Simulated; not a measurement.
# V_Mg-Te_S (0) in a 56-atom cell of MgSc2S4 (Fd-3m), part 2 of 2

Aim: the structure, spin and electronic states of V_Mg-Te_S in MgSc2S4 (Fd-3m) with charge 0. The model is a cell of 56 host atoms with 1 site emptied and Te put on another atom's site.

Plane-wave PAW DFT, PBEsol; relaxation and single points of a defect supercell.

So far: Set-up; Relaxing the atoms, PBEsol.

### 3. Single point

Level of this step: plane-wave PAW DFT, PBEsol; single point of a neutral defect supercell on the structure relaxed with PBEsol.

Defect states can disperse in a cell of this size, so the energy is taken again at a 2×2×2 shifted mesh, on the relaxed structure. This run also reports how far each state near the gap is spread.

The sampling is now a 2×2×2 shifted mesh.

q0.point/input.yaml

```yaml
crystal:
  checkpoint: "../q0.relax_smeared.run"
  host: checkpoint
basis:
  ecutwfc: 420
  xc_grid: 2
hamiltonian:
  xc: pbesol
kpoints:
  mp_grid: { grid: [2, 2, 2], shift: [0.5, 0.5, 0.5] }
scf:
  occupations: { method: fermi_dirac, width: 0.01 }
  max_iter: 80
output:
  forces: true
  eigenvalues: true
  charged_corrections:
    epsilon: 6.61
    static_epsilon: 15.67
    defect_position: [0.316541, 0.683459, 0.683459]
  eigenstates: { localisation: true }
  populations: true
  band_densities: [{ bands: [v1, v1] }, { bands: [c1, c1] }]
  write_density: true
  write_potential: true
  volumetric_format: npy
checkpoint:
  read: "../q0.relax_smeared.run"
  write: "../q0.point.run"
  compress: false
  write_wavefunctions: false
  write_every: 100000
```

On the command line:

```console
$ dft run input.yaml --threads 4 --pin off --max-ram 14131MiB --backend cpu --events-out ev --progress --plain --runs-dir out
```

Numbers of over 12 decimals in the logs are rounded to 6 here.

The program printed:

```text
[...]
crystal.checkpoint: the structure is that of <dir>, a `relax` run, at its step 9: its result, under pbesol at a charge of 0 e; 55 atoms read, 0 with a starting moment; crystal.structure_sha256 for this input is
[...]
Crystal: 55 atoms, lattice volume = 1184.527 Å³
Basis set: ecut = 420 eV, 23031 PW (Γ), exchange–correlation on 144×144×144 points (8 copies of the dense FFT grid, shifted against one another)
Bands: 279, of which v1, the nominal top of the filled ones, is band 224 counted from 1 (223 counted from 0)
Symmetry: 1 space group operations
[...]
k-points: 4 of 8 (time reversal used)
[...]
Stability of the state it starts from, as read at its close in the unpolarized treatment: not read negative (Ritz values of 1 − χ₀K, real part plus size of imaginary part, from 1.1 to 1.9, by its mixing steps under no symmetry)
[...]
SCF iter  22: F=-81595.834625 eV  HF=-81595.834625 eV  |F-HF|=4.32e-8  |Δ(HF+E_count)|=   1.38e-8  Δρ=1.12e-6  dr2=5.21e-8  ethr=2.23e-11  ⟨swp⟩=12.5  Hψ=7754  notcnv=0
SCF 1 converged in 22 iterations: F = -81595.834625 eV  dr2 = 5.21e-8
[...]
SCF converged after 22 iterations
Free energy (F): -81595.834625 eV
[...]
Internal energy: -81595.818255 eV  (E = F + TS)
E sigma→0 (E₀):  -81595.826440 eV
Entropy (-TS):   -0.016370 eV (-0.298 meV/atom)
Fermi energy:    6.106429 eV
[...]
--- Forces (eV/Å), atoms counted from 1 ---
  atom   1  Mg     0.00587764     0.00072800     0.00116895
  atom   2  Mg    -0.01571153    -0.02387558    -0.02437766
  [... 8 atoms left out ...]
  atom  11  Sc     0.05926459    -0.06905641    -0.07325459
  atom  12  Sc     0.06954488     0.02220271     0.05936535
  [... 4 atoms left out ...]
  atom  17  Sc     0.07132111     0.05869643     0.02281072
  [... 7 atoms left out ...]
  atom  25  Te    -0.05656738    -0.00816551    -0.00606193
  [... 2 atoms left out ...]
  atom  28  S     -0.00644409    -0.05446972     0.00130092
  atom  29  S     -0.00861312     0.00371932    -0.05472309
  [... 7 atoms left out ...]
  atom  37  S     -0.04650092     0.02312786     0.01327034
  [... 3 atoms left out ...]
  atom  41  S      0.03915706    -0.02745526    -0.02966638
  [... 5 atoms left out ...]
  atom  47  S     -0.04121418    -0.03430715     0.02392050
  [... 5 atoms left out ...]
  atom  53  S     -0.04166962     0.00962000     0.02425464
  [... 2 atoms left out ...]
  max |Σ_I F_I| component: 3.37e-5 eV/Å
--- Band table (eV) ---
[...]
[... further k-points left out ...]
--- Löwdin populations: 55 sites ---
  site symbol       q [e]
     0     Mg      8.5561
     1     Mg      8.5575
  [... 8 atoms left out ...]
    10     Sc     10.2249
    11     Sc     10.2340
  [... 4 atoms left out ...]
    16     Sc     10.2343
  [... 7 atoms left out ...]
    24     Te     16.0859
  [... 2 atoms left out ...]
    27      S      6.6858
    28      S      6.6856
  [... 7 atoms left out ...]
    36      S      6.4535
  [... 3 atoms left out ...]
    40      S      6.4452
  [... 5 atoms left out ...]
    46      S      6.6885
  [... 5 atoms left out ...]
    52      S      6.4531
  [... 2 atoms left out ...]
  spilling = 0.004863 (of n_electrons = 448.000000)
--- Band densities, each state counted as filled ---
  window                                       electrons  max residual (eV)  cut levels
  bands: [v1, v1]                               2.000000             4.8e-9           0
  bands: [c1, c1]                               2.000000             9.0e-8           0
```

It took 6.3 min on 4 threads of AMD EPYC 7571, shared host; peak memory 5.8 GiB.

Under PBEsol at a 2×2×2 shifted mesh the largest force component on this structure is 0.08 eV/Å.

States next to the filling edge at the first k-point, on the run's own zero (eigenstates.tsv). The participation number counts the atoms that a state is spread over, of 55; bands count from 0.

```csv
spin,band,energy (eV),occupation,participation,largest share on,share
both,218,5.391,2.00,28.0,S41,0.09
both,219,5.507,2.00,28.0,S29,0.07
both,220,5.636,2.00,25.0,Te25,0.09
both,221,5.659,2.00,24.7,S41,0.10
both,222,5.814,2.00,5.4,Te25,0.41
both,223,6.094,1.55,10.0,Te25,0.28
both,224,6.145,0.04,8.6,Te25,0.31
both,225,7.828,0.00,32.8,Sc10,0.07
both,226,7.896,0.00,27.4,Sc22,0.08
both,227,7.910,0.00,28.6,Sc22,0.06
both,228,8.070,0.00,28.9,Sc12,0.07
```

Löwdin populations of the atoms near the centre, and their excess over far atoms of the same element, which can also hold differences between inequivalent host sites (the log counts sites from 0):

```csv
atom,distance from the centre (Å),electrons,excess
Te25,0.64,16.086,-
S37,3.03,6.453,-0.243
S53,3.03,6.453,-0.244
S41,3.10,6.445,-0.252
Sc11,3.43,10.225,0.041
Sc12,3.49,10.234,0.050
Sc17,3.49,10.234,0.050
S28,3.84,6.686,-0.011
```

Valence density in the ac plane at fractional y = 0.683, through the centre, with atoms of Te within 0.45 Å of it. It is the smooth field of the valence electrons, not physical close to the nuclei.

Ten steps, logarithmic in the rise over the least value, from '0' (0.0 e/Å³) to '9' (8.0 e/Å³), each cell a mean:
```
122332100000000012232211122211
234443210000000123454321245531
234554310000000134555432367752
234544210000000134555432357642
123332110111000123454321134321
011111112233211112332211122211
000000123555432111222112334321
100000134798642213554223455542
100000135899743225776323555542
100000124677532124675323455542
000000012344321112332112334321
000000011222211112221101112110
012222111112111123332100000000
123444321234311234543210000000
134555432366532245554310000000
135555432467532234554311000000
124554321234311123333222100000
012333211122211011122344211100
111221112233321000001233222211
113443123455532100000012344432
225775323555542100000012455543
225775223455542100000012345543
113443112344431000000001234432
111221101122210000110001122221
```
Columns run along a (10.6 Å), rows up along c (10.6 Å). Atoms in or near the plane, at fractional coordinates: Te at (0.35, 0.65).

Electrostatic potential energy in the ac plane at fractional y = 0.683, through the centre, with atoms of Te within 0.45 Å of it. With pseudopotentials it is smooth inside the atoms' cores, unlike the true potential.

Ten even steps from '0' (-24 eV) to '9' (12 eV), each cell a mean:
```
998889999999999999889999877788
887568999999999997545888642357
885226899999999985001687510037
886447999999999985001688620147
998889999999999998546888765578
999999999877899998888899888889
999999986444579987767889877889
999999974698458875324688632479
999999973799548863001578400168
999999985465368874102688621379
999999998655789987556789877889
999999999888899998888999999999
999999999887889998888999999999
998657898754578986457999999999
985103787520258873126899999999
984002687510258886457888899999
997446888654578998877656789999
998888998877889999987534689999
988778899887899999987545688999
875445788632489999998777776789
863003688400169999999888742368
863003688510279999999999852368
876446789876789999999999976789
988778899999999999999999988899
```
Columns run along a (10.6 Å; values clipped at the 3rd and 97th percentile), rows up along c (10.6 Å). Atoms in or near the plane, at fractional coordinates: Te at (0.35, 0.65).

From the caveats of place-levels on the PBEsol run of this state at a 2×2×2 shifted mesh, each cut to its opening words:

- charge 0: its alignment with the host at atomic sites is doubtful: the mean over the far sites moves by +0.0664 eV from their farther parts to their nearer, more than [...]

### 4. Outcome

```
charge                                                                 : 0
total moment                                                           : none, the run has no spin polarisation
energy over the lowest state of this charge, uncorrected               : 0.07 eV
energy gained in the first finished relaxation of this state as set up : 1.80 eV, from the randomly displaced start
largest displacement from the ideal sites                              : 0.57 Å
atoms nearest to the centre                                            : Te 0.64, S 3.03, S 3.03, S 3.10, Sc 3.43, Sc 3.49, Sc 3.49 Å
states at the filling edge                                             : filled in part
```

**Reading.** At charge 0 the cell relaxes by 1.80 eV from its start (a figure that depends in part on that start) in its first finished relaxation; after the last one (PBEsol) atoms stand up to 0.57 Å from the ideal sites. place-levels (PBEsol) holds charge 0 at 2 μB (lowest) and 0 μB (0.07 eV over the lowest), and puts (+1/0) at 0.56 eV (no change of the lowest state) and (0/−1) at 0.39 eV (no change of the lowest state) above the valence top, with a gap of 1.46 eV. Another run of this charge, with another spin or start, lies 0.07 eV lower under PBEsol at a 2×2×2 shifted mesh, a margin that sampling or further relaxation can turn. The energy fell by 1.805 eV from the randomly displaced start; against the sites as typed, Te25 ends farthest off, by 0.57 Å, once the mean shift is taken out. Under PBEsol at a 2×2×2 shifted mesh, some levels at the filling edge are filled in part, under a smearing of 0.01 eV. Fixed occupations did not converge here, and a width of 0.01 eV did. What this leaves open: PBEsol makes the gap too small and tends to spread out bound carriers; spin–orbit coupling, which can matter with heavy atoms, is left out.

[Logs are printed without paths, hosts, clocks, repeated set-up lines and the standing remarks that a program may print on its own settings, such as how far it seeks lower states.]

[Hosts, paths, dates, database ids (printed as entryN), source tags and the programs' standing remarks are cut or masked in the printed files.]

[A defect's name tells the site on which it was built; relaxed atoms can leave that site.]

[For some hosts the program warned that the k-mesh of the response run may be too coarse for force constants and the static dielectric constant; such warnings are not shown here.]
